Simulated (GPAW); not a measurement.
# F K-edge XANES of BaF2 (Frankdicksonite, Fm-3m), part 2 of 2

What does one-electron theory with a core hole give for the F K edge of BaF2 (Frankdicksonite, Fm-3m)?

GPAW 26.7.0; X-ray absorption from dipole matrix elements to empty bands, plane-wave PAW LDA.

So far. Step 2 (The field without a hole): The mesh shows a gap of 6.43 eV, so the hole is first treated in a charged cell, without the excited electron. Step 3 (Spectrum without a core hole, F atom 2): Main maxima below 24 eV (height): 1.2 eV (1.37), 3.2 eV (1.29), 5.2 eV (2.92), 7.6 eV (1.21), 15.0 eV (1.01) and 18.9 eV (1.21). A K edge sees empty p states on the absorber.

## Step 5: Spectrum with FCH, F atom 2

The holes are 6.2 Å apart. In GPAW the data set carries the hole's charge, so charge=0 means a charged cell and charge=-1 a neutral one. The excited electron is left out and a uniform background balances the charge. After the field has converged, empty bands are computed with the density fixed and the dipole matrix elements are summed.

xas.py

```python
import numpy as np
from ase import Atoms
from ase.parallel import parprint, paropen
from gpaw import GPAW, PW, FermiDirac, Mixer, MixerDif, setup_paths
from gpaw.test import gen
setup_paths.insert(0, '.')
gen('F', name='fch1s', xcname='LDA', corehole=(1, 0, 1), write_xml=True)
from gpaw.mpi import world
world.barrier()

atoms = Atoms('Ba4F8',
    cell=[[0, -6.2001, 0],
     [-6.2001, 0, 0],
     [0, 0, -6.2001]],
    scaled_positions=[[0, 0, 0],
     [0.5, 0, 0.5],
     [0, 0.5, 0.5],
     [0.5, 0.5, 0],
     [0.25, 0.25, 0.25],
     [0.75, 0.25, 0.75],
     [0.25, 0.75, 0.75],
     [0.75, 0.75, 0.25],
     [0.75, 0.75, 0.75],
     [0.25, 0.75, 0.25],
     [0.75, 0.25, 0.25],
     [0.25, 0.25, 0.75]],
    pbc=True)
atoms.calc = calc = GPAW(legacy_gpaw=True, mode=PW(500, force_complex_dtype=True), xc='LDA', setups={4: 'fch1s'},
    kpts={'size': (3, 3, 3), 'gamma': True}, occupations=FermiDirac(0.02),
    charge=0, mixer=Mixer(0.1, 5, 50), maxiter=150,
    convergence={'density': 0.0001, 'eigenstates': 1e-6}, txt='scf.txt')
energy = atoms.get_potential_energy() + calc.get_reference_energy()
ef = calc.get_fermi_level()
out = dict(energy=energy, fermi=ef, forces=atoms.get_forces().tolist())
parprint(f'all-electron energy {energy:.4f} eV, Fermi level {ef:.4f} eV')
ev = np.array([[calc.get_eigenvalues(k, s) for k in range(len(calc.get_ibz_k_points()))] for s in range(calc.get_number_of_spins())])
out['homo'], out['lumo'], out['counts'] = ev[ev < ef].max(), ev[ev > ef].min(), sorted(set((ev < ef).sum((0, 2)).tolist()))
out['filled'] = (ev[:, 0] < ef).sum(1).tolist()

from ase.units import Ha
from gpaw.xas import dipole_matrix_elements
nb = int(calc.get_number_of_electrons() / 2) + 144
top, nb = nb, nb + 8 + nb // 12
nscf = calc.fixed_density(kpts={'size': (4, 4, 4), 'gamma': True}, nbands=nb,
    convergence={'bands': top, 'eigenstates': 5e-3}, maxiter=60, txt='nscf.txt')
cell = atoms.cell.array
ops = [cell.T @ U.T @ np.linalg.inv(cell.T) for U in nscf.wfs.kd.symmetry.op_scc]
filled = [48]  # bands filled in the ground state, by spin
E = np.arange(-6, 34, 0.1)
fwhm = np.interp(E, [4, 25], [0.9, 3.5])
Y, X, zero, highest = 0, 0, 1e9, 1e9
for spin in range(nscf.get_number_of_spins()):
    wfs = nscf.wfs
    mine = wfs.bd.get_slice()  # this rank's bands
    A = dipole_matrix_elements(wfs.setups[4])
    eps = np.zeros((wfs.kd.nibzkpts, nb))
    d = np.zeros((3, A.shape[1], wfs.kd.nibzkpts, nb), complex)
    for kpt in wfs.kpt_u:
        if kpt.s == spin and 4 in kpt.P_ani:
            eps[kpt.k, mine] = kpt.eps_n * Ha
            d[:, :, kpt.k, mine] = (kpt.weight * wfs.nspins / 2) ** 0.5 * np.inner(A, kpt.P_ani[4])
    world.sum(eps)
    world.sum(d)
    T = np.einsum('amkn,bmkn->abkn', d, d.conj()).real
    T = sum(np.einsum('ai,ijkn,bj->abkn', R, T, R) for R in ops) / len(ops)
    empty = np.ones_like(eps, bool) & (np.arange(nb) >= filled[spin])
    zero, highest = min(zero, eps[empty].min()), min(highest, eps[:, top - 1].min())
    lines = [(eps, T, empty)] if spin == 0 else lines + [(eps, T, empty)]
for eps, T, empty in lines:
    f = np.einsum('aakn->akn', T).reshape(3, -1)
    x = eps.ravel() - zero
    w = np.interp(x, E, fwhm) / 2.35482
    g = np.exp(-0.5 * ((E[:, None] - x) / w) ** 2) / (w * (2 * np.pi) ** 0.5)
    Y = Y + (f * empty.ravel()) @ g.T
    X = X + (f * ~empty.ravel()) @ g.T
out.update(E=E.round(2).tolist(), xas=Y.tolist(), xes=X.tolist(), zero=zero, valid=highest - zero, nk=len(eps), nb=nb)
for i in range(0, len(E), 10):
    parprint(f'{E[i]:7.2f}', *(f'{v:10.3e}' for v in Y[:, i]))
import json
with paropen('out.json', 'w') as f:
    json.dump(out, f)
```

On the command line:

```sh
$ OMP_NUM_THREADS=1 mpirun -n 4 gpaw python xas.py
```

Numbers of over 12 decimals in the logs are rounded to 6 here.

Output:

```text
Input parameters:
  convergence: {density: 0.0001,
                eigenstates: 1e-06}
  kpts: {gamma: True,
         size: (3, 3, 3)}
  maxiter: 150
  mixer: {backend: pulay,
          beta: 0.1,
          method: separate,
          nmaxold: 5,
          weight: 50}
  mode: {ecut: 500.0,
         force_complex_dtype: True,
         name: pw}
  occupations: {fixmagmom: False,
                name: fermi-dirac,
                width: 0.02}
  setups: {4: fch1s}

Initialize ...

[... PAW data sets ...]

Reference energy: -905319.443654  # eV

Spin-paired calculation

[... convergence settings ...]
Symmetries present (total): 6
  [... symmetry matrices ...]

27 k-points: 3 x 3 x 3 Monkhorst-Pack grid
6 k-points in the irreducible part of the Brillouin zone
       k-points in crystal coordinates                weights
   0:     0.00000000    0.00000000    0.00000000          1/27
   1:     0.33333333    0.00000000   -0.33333333          6/27
   2:     0.33333333    0.00000000    0.00000000          6/27
   3:     0.33333333    0.33333333   -0.33333333          6/27
   4:     0.33333333    0.33333333    0.00000000          6/27
   5:     0.33333333    0.33333333    0.33333333          2/27

Wave functions: Plane wave expansion
  Cutoff energy: 500.000 eV
  Number of coefficients (min, max): 6031, 6078
  Pulay-stress correction: 0.000000 eV/Ang^3 (de/decut=0.000000)
  Using FFTW library
  Wavefunction extrapolation:
    Improved wavefunction reuse through dual PAW basis

Occupation numbers: Fermi-Dirac:
  width: 0.0200  # eV

Eigensolver
   Davidson(niter=2)

Densities:
  Coarse grid: 32*32*32 grid
  Fine grid: 64*64*64 grid
  Total Charge: 1.000000

Density mixing:
  Method: separate
  Backend: pulay
  Linear mixing parameter: 0.1
  old densities: 5
  Width of damping distribution: 1.1
  Damping of long wavelength oscillations: 50

[... Hamiltonian set-up ...]
Number of atoms: 12
Number of atomic orbitals: 52
Number of bands in calculation: 52
Number of valence electrons: 96
Bands to converge: occupied

... initialized

Initializing position-dependent things.

Density initialized from atomic densities
Creating initial wave functions:
  52 bands from LCAO basis set

                     Ba
            Ba

         F      F
       F     BaF
                   Ba

         F      F
       F       F

Atomic positions and initial magnetic moments

Positions:
   0 Ba     0.000000    0.000000    0.000000    ( 0.0000,  0.0000,  0.0000)
   1 Ba     0.000000   -3.100050   -3.100050    ( 0.0000,  0.0000,  0.0000)
   2 Ba    -3.100050    0.000000   -3.100050    ( 0.0000,  0.0000,  0.0000)
   3 Ba    -3.100050   -3.100050    0.000000    ( 0.0000,  0.0000,  0.0000)
   4 F     -1.550025   -1.550025   -1.550025    ( 0.0000,  0.0000,  0.0000)
   5 F     -1.550025   -4.650075   -4.650075    ( 0.0000,  0.0000,  0.0000)
   6 F     -4.650075   -1.550025   -4.650075    ( 0.0000,  0.0000,  0.0000)
   7 F     -4.650075   -4.650075   -1.550025    ( 0.0000,  0.0000,  0.0000)
   8 F     -4.650075   -4.650075   -4.650075    ( 0.0000,  0.0000,  0.0000)
   9 F     -4.650075   -1.550025   -1.550025    ( 0.0000,  0.0000,  0.0000)
  10 F     -1.550025   -4.650075   -1.550025    ( 0.0000,  0.0000,  0.0000)
  11 F     -1.550025   -1.550025   -4.650075    ( 0.0000,  0.0000,  0.0000)

Unit cell:
           periodic     x           y           z      points  spacing
  1. axis:    yes    0.000000   -6.200100    0.000000    32     0.1938
  2. axis:    yes   -6.200100    0.000000    0.000000    32     0.1938
  3. axis:    yes    0.000000    0.000000   -6.200100    32     0.1938

  Lengths:   6.200100   6.200100   6.200100
  Angles:   90.000000  90.000000  90.000000

Effective grid spacing dv^(1/3) = 0.1938

iter:   1  -102.326217
iter:   2   -98.873481   -0.89  -1.07
iter:   3   -94.638129   -0.36  -1.16
iter:   4   -94.379181   -1.49  -1.40
iter:   5   -94.376546   -1.37  -1.59
iter:   6   -94.361101c  -1.56  -2.01
iter:   7   -94.233420   -2.24  -2.05
iter:   8   -94.237084   -3.06  -2.79
iter:   9   -94.236456c  -2.63  -2.68
iter:  10   -94.230929c  -3.84  -2.74
iter:  11   -94.231762c  -3.46  -3.22
iter:  12   -94.230813c  -4.22  -3.11
iter:  13   -94.230833c  -4.88  -3.50
iter:  14   -94.230794c  -6.24c -3.60
iter:  15   -94.230782c  -5.61  -3.88
iter:  16   -94.230773c  -6.18c -4.09c

Converged after 16 iterations.

Dipole moment: (0.731889, 0.731889, 0.731889) |e|*Ang

Energy contributions relative to reference atoms: (reference = -905319.443654)

Kinetic:        +50.011310
Potential:      -69.627648
External:        +0.000000
XC:             -76.278126
Entropy (-ST):   -0.000000
Local:           +1.663690
SIC:             +0.000000
--------------------------
Free energy:    -94.230773
Extrapolated:   -94.230773

Showing only first 2 kpts
 Kpt  Band  Eigenvalues  Occupancy
  0    46      1.73133    2.00000
  0    47      1.73133    2.00000
  0    48      7.71569    0.00000
  0    49      8.42788    0.00000

  1    46      1.70909    2.00000
  1    47      1.83354    2.00000
  1    48      8.85673    0.00000
[...]
Fermi level: 3.63708

Gap: 5.882 eV
Transition (v -> c):
  (s=0, k=1, n=47, [0.33, 0.00, -0.33]) -> (s=0, k=0, n=48, [0.00, 0.00, 0.00])
Direct/indirect transitions are different
Direct gap: 5.984 eV
Transition at: (s=0, k=0, n=47, [0.00, 0.00, 0.00])

Forces in eV/Ang:
  0 Ba    1.04594    1.04594    1.04594
  1 Ba    1.04594   -1.04594   -1.04594
  2 Ba   -1.04594    1.04594   -1.04594
  3 Ba   -1.04594   -1.04594    1.04594
  4 F    -0.00000   -0.00000   -0.00000
  5 F     0.00000    0.00000    0.00000
  6 F     0.00000    0.00000    0.00000
  7 F     0.00000    0.00000    0.00000
  8 F     0.00000    0.00000    0.00000
  9 F    -0.00000   -0.00000   -0.00000
 10 F    -0.00000   -0.00000   -0.00000
 11 F    -0.00000   -0.00000   -0.00000
Scalar-relativistic atomic LDA calculation for F (Fluorine, Z=9)
Core hole in 1s state (1s occupation: 1.0)
300 radial gridpoints.
|------------------------------------------------|
|------------------------------------------------|
[... the atom generator's iteration count ...]

Energy contributions:
-------------------------
Kinetic:      +73.074518
XC:            -7.529720
Potential:   -138.883139
-------------------------
Total:        -73.338341

state      eigenvalue         ekin         rmax
-----------------------------------------------
1s^1.0 :   -27.508849    38.870947        0.112
2s^2.0 :    -1.877741     5.094802        0.712
2p^5.0 :    -1.212468     4.802793        0.605
-----------------------------------------------
(units: Bohr and Hartree)

Generating PAW setup
Kinetic energy of the core from tauc = 38.910803
Cutoffs:
rc(s)=1.200
rc(p)=1.200
rc(d)=1.200
rc(vbar)=1.080
rc(comp)=1.200
rc(nct)=1.200

Kinetic energy of the core states: 38.870947
Charge: 1.0
Core electrons: 1.0
Valence electrons: 7.0
Pseudo-core charge: 0.000102
Shape function alpha=6.944
Pseudo-electron charge 5.398325
state    eigenvalue         norm
--------------------------------
2s(2) :    -1.877741     1.039630
*s    :    -0.877741
2p(5) :    -1.212468     0.663793
*p    :    -0.212468
*d    :     0.000000
--------------------------------

Diagonalizing with gridspacing h=0.050

state   all-electron     PAW
-------------------------------
2s:      -1.877741    -1.879888
2p:      -1.212468    -1.215269
*d:                   -0.058611
*f:                   -0.013370
-------------------------------
all-electron energy -905413.6744 eV, Fermi level 3.6371 eV
[...]
31.00  3.744e-05  3.744e-05  3.744e-05
  32.00  3.074e-05  3.074e-05  3.074e-05
  33.00  2.536e-05  2.536e-05  2.536e-05
```

It took 92 s on 4 MPI ranks of Arm Neoverse V1, shared host; peak memory 0.4 GiB.

The F K spectrum, F atom 2, full core hole (charged cell) (energy from the lowest empty level; intensity scaled to a mean of 1 over the first 20 eV):

| E (eV) | intensity |
| --- | --- |
| -2.0 | 0.00 |
| -1.0 | 0.00 |
| 0.0 | 0.05 |
| 1.0 | 1.61 |
| 2.0 | 0.78 |
| 3.0 | 1.24 |
| 4.0 | 1.60 |
| 5.0 | 2.39 |
| 6.0 | 0.37 |
| 7.0 | 0.73 |
| 8.0 | 0.98 |
| 9.0 | 0.55 |
| 10.0 | 0.76 |
| 11.0 | 0.75 |
| 12.0 | 0.64 |
| 13.0 | 0.69 |
| 14.0 | 0.92 |
| 15.0 | 1.05 |
| 16.0 | 1.01 |
| 17.0 | 1.07 |
| 18.0 | 1.24 |
| 19.0 | 1.13 |
| 20.0 | 0.83 |
| 21.0 | 0.61 |
| 22.0 | 0.63 |
| 23.0 | 0.81 |
| 24.0 | 1.04 |
| 25.0 | 1.14 |
| 26.0 | 1.07 |
| 27.0 | 0.98 |
| 28.0 | 1.01 |
| 29.0 | 1.16 |
| 30.0 | 1.22 |
| 31.0 | 1.11 |

Main maxima below 24 eV (height): 1.3 eV (1.84), 4.7 eV (2.77), 7.7 eV (1.06), 10.5 eV (0.81) and 18.2 eV (1.24). 

The hole costs E(hole) − E(ground) = 682.33 eV, and the lowest empty level of the hole cell on the spectrum's mesh lies at 7.72 eV, which puts the zero at 690.04 eV. One term is added: -9.89 eV, since the hole is spin-paired here and a spin-polarised one costs that much less in the free atom (computed apart). The photon energy is then 680.15 eV. The functional and the charged cell's background leave an error in such absolute values: in the free atom LDA prices this hole 4.7 eV below PBE (computed apart), and PBE is itself good to a few eV.

## Step 6: Excitation energy, F atom 2

With the excited electron kept in the cell the system stays neutral, and the energy difference is an excitation energy by itself. In a small cell that electron takes up a good share of the lowest empty band, or all of one, which shifts the value from the true onset.

Changed against the first core-hole run: core hole to XCH, with the smearing that suits a partly filled band.

scf.py

```python
import numpy as np
from ase import Atoms
from ase.parallel import parprint, paropen
from gpaw import GPAW, PW, FermiDirac, Mixer, MixerDif, setup_paths
from gpaw.test import gen
setup_paths.insert(0, '.')
gen('F', name='fch1s', xcname='LDA', corehole=(1, 0, 1), write_xml=True)
from gpaw.mpi import world
world.barrier()

atoms = Atoms('Ba4F8',
    cell=[[0, -6.2001, 0],
     [-6.2001, 0, 0],
     [0, 0, -6.2001]],
    scaled_positions=[[0, 0, 0],
     [0.5, 0, 0.5],
     [0, 0.5, 0.5],
     [0.5, 0.5, 0],
     [0.25, 0.25, 0.25],
     [0.75, 0.25, 0.75],
     [0.25, 0.75, 0.75],
     [0.75, 0.75, 0.25],
     [0.75, 0.75, 0.75],
     [0.25, 0.75, 0.25],
     [0.75, 0.25, 0.25],
     [0.25, 0.25, 0.75]],
    pbc=True)
atoms.calc = calc = GPAW(legacy_gpaw=True, mode=PW(500, force_complex_dtype=True), xc='LDA', setups={4: 'fch1s'},
    kpts={'size': (3, 3, 3), 'gamma': True}, occupations=FermiDirac(0.04),
    charge=-1, mixer=Mixer(0.1, 5, 50), maxiter=150,
    convergence={'density': 0.0001, 'eigenstates': 1e-6}, txt='scf.txt')
energy = atoms.get_potential_energy() + calc.get_reference_energy()
ef = calc.get_fermi_level()
out = dict(energy=energy, fermi=ef, forces=atoms.get_forces().tolist())
parprint(f'all-electron energy {energy:.4f} eV, Fermi level {ef:.4f} eV')
ev = np.array([[calc.get_eigenvalues(k, s) for k in range(len(calc.get_ibz_k_points()))] for s in range(calc.get_number_of_spins())])
out['homo'], out['lumo'], out['counts'] = ev[ev < ef].max(), ev[ev > ef].min(), sorted(set((ev < ef).sum((0, 2)).tolist()))
out['filled'] = (ev[:, 0] < ef).sum(1).tolist()
import json
with paropen('out.json', 'w') as f:
    json.dump(out, f)
```

On the command line:

```sh
$ OMP_NUM_THREADS=1 mpirun -n 4 gpaw python scf.py
```

Output:

```text
Input parameters:
  charge: -1
  convergence: {density: 0.0001,
                eigenstates: 1e-06}
  kpts: {gamma: True,
         size: (3, 3, 3)}
  maxiter: 150
  mixer: {backend: pulay,
          beta: 0.1,
          method: separate,
          nmaxold: 5,
          weight: 50}
  mode: {ecut: 500.0,
         force_complex_dtype: True,
         name: pw}
  occupations: {fixmagmom: False,
[...]
2s(2) :    -1.877741     1.039630
*s    :    -0.877741
2p(5) :    -1.212468     0.663793
*p    :    -0.212468
*d    :     0.000000
--------------------------------

Diagonalizing with gridspacing h=0.050

state   all-electron     PAW
-------------------------------
2s:      -1.877741    -1.879888
2p:      -1.212468    -1.215269
*d:                   -0.058611
*f:                   -0.013370
-------------------------------
all-electron energy -905405.3915 eV, Fermi level 8.3463 eV
[key lines of the parts left out:]
Converged after 16 iterations.
Dipole moment: (0.615769, 0.615769, 0.615769) |e|*Ang
Free energy:    -85.960568
Fermi level: 8.34632
```

Wall time 14 s (4 MPI ranks); peak memory 0.22 GiB; 55 s of CPU time.

The total-energy difference is 690.61 eV. With the free-atom term of -9.89 eV for this edge, the photon energy is 680.72 eV.

## Step 7: What the core hole does

Both curves are counted from their own zero, so only the shift of weight within the empty states shows.

| E (eV) | no hole | FCH |
| --- | --- | --- |
| -2.0 | 0.00 | 0.00 |
| -1.0 | 0.00 | 0.00 |
| 0.0 | 0.06 | 0.05 |
| 1.0 | 1.29 | 1.61 |
| 2.0 | 0.49 | 0.78 |
| 3.0 | 1.25 | 1.24 |
| 4.0 | 1.12 | 1.60 |
| 5.0 | 2.70 | 2.39 |
| 6.0 | 1.11 | 0.37 |
| 7.0 | 0.99 | 0.73 |
| 8.0 | 1.09 | 0.98 |
| 9.0 | 0.81 | 0.55 |
| 10.0 | 0.79 | 0.76 |
| 11.0 | 0.76 | 0.75 |
| 12.0 | 0.71 | 0.64 |
| 13.0 | 0.64 | 0.69 |
| 14.0 | 0.80 | 0.92 |
| 15.0 | 1.01 | 1.05 |
| 16.0 | 0.85 | 1.01 |
| 17.0 | 0.77 | 1.07 |
| 18.0 | 1.04 | 1.24 |
| 19.0 | 1.21 | 1.13 |
| 20.0 | 0.97 | 0.83 |
| 21.0 | 0.60 | 0.61 |
| 22.0 | 0.46 | 0.63 |
| 23.0 | 0.59 | 0.81 |
| 24.0 | 0.80 | 1.04 |
| 25.0 | 0.95 | 1.14 |
| 26.0 | 0.95 | 1.07 |
| 27.0 | 0.86 | 0.98 |
| 28.0 | 0.83 | 1.01 |
| 29.0 | 0.94 | 1.16 |
| 30.0 | 1.12 | 1.22 |
| 31.0 | 1.18 | 1.11 |

With each curve scaled to its own mean, the area from −2 to 6 eV with the hole is 7.8 against 7.5, and the centre of weight from −1 to 20 eV moves by +0.1 eV (first and strongest maxima below 20 eV: 1.2 eV (1.37), 3.2 eV (1.29) and 5.2 eV (2.92) without the hole, 1.3 eV (1.84), 4.7 eV (2.77) and 18.2 eV (1.24) with it); the shape changes all the same, by 35 % r.m.s.

## Step 8: Summary of results

```yaml
absorber_and_edge: F K, atom 2 of the ground-state input (counted from 1)
surroundings: 4 Ba at 2.68 Å (tetrahedral, site symmetry -43m)
highest_intensity_below_16_ev: 4.7 eV above the zero, height 2.77
photon_energy_of_the_zero_with_the_added_terms: 680.2 eV (raw 690.0 eV; LDA puts this hole about 5 eV below PBE, itself good to a few eV)
```

The F K edge of atom 2, with 4 Ba at 2.68 Å (tetrahedral, site symmetry -43m), has its highest intensity of the first 16 eV at 4.7 eV above the zero, near 685 eV in photon energy (LDA puts this hole about 5 eV below PBE, itself good to a few eV), 2.8 times the mean level of the first 20 eV (Gaussian full width 0.9 eV up to 4 eV, rising linearly to 3.5 eV at 25 eV). With each curve scaled to its own mean, the area from −2 to 6 eV with the hole is 7.8 against 7.5, and the centre of weight from −1 to 20 eV moves by +0.1 eV (first and strongest maxima below 20 eV: 1.2 eV (1.37), 3.2 eV (1.29) and 5.2 eV (2.92) without the hole, 1.3 eV (1.84), 4.7 eV (2.77) and 18.2 eV (1.24) with it); the shape changes all the same, by 35 % r.m.s. The neutral-cell energy lies +0.6 eV from the charged-cell zero, a gap made of the charged-cell error and of where the added electron settles. The same cell was also set up in Quantum ESPRESSO; that part failed, was judged unsound or used a data set known to give false states; its runs are listed without their results. The holes are only 6.2 Å apart, so the shape is probably not converged with cell size; no larger cell was run here. The mesh is coarse (0.25 Å⁻¹ between points), so small maxima may be mesh ripples. Lifetime broadening is put in by hand, and intensities beyond about 20 eV depend on it and on the partial waves. The structure is a published determination, not relaxed.

[Banner, clock and machine lines of the logs are left out without a mark of their own.]

[Logs are printed without paths, hosts, clocks, repeated set-up lines and the standing remarks that a program may print on its own settings, such as how far it seeks lower states.]

[Hosts, paths, dates, database ids (printed as entryN), source tags and the programs' standing remarks are cut or masked in the printed files.]

[Lists of maxima count a maximum above −3 eV only where it reaches 4 % of the highest in the window and stands out from its surroundings by 2 % of it (1.5 % where it reaches 55 %); shoulders and weaker maxima are passed over, and of the rest the first, up to two pre-edge ones and the few strongest are named.]

[This study's Quantum ESPRESSO runs used version 7.5.]
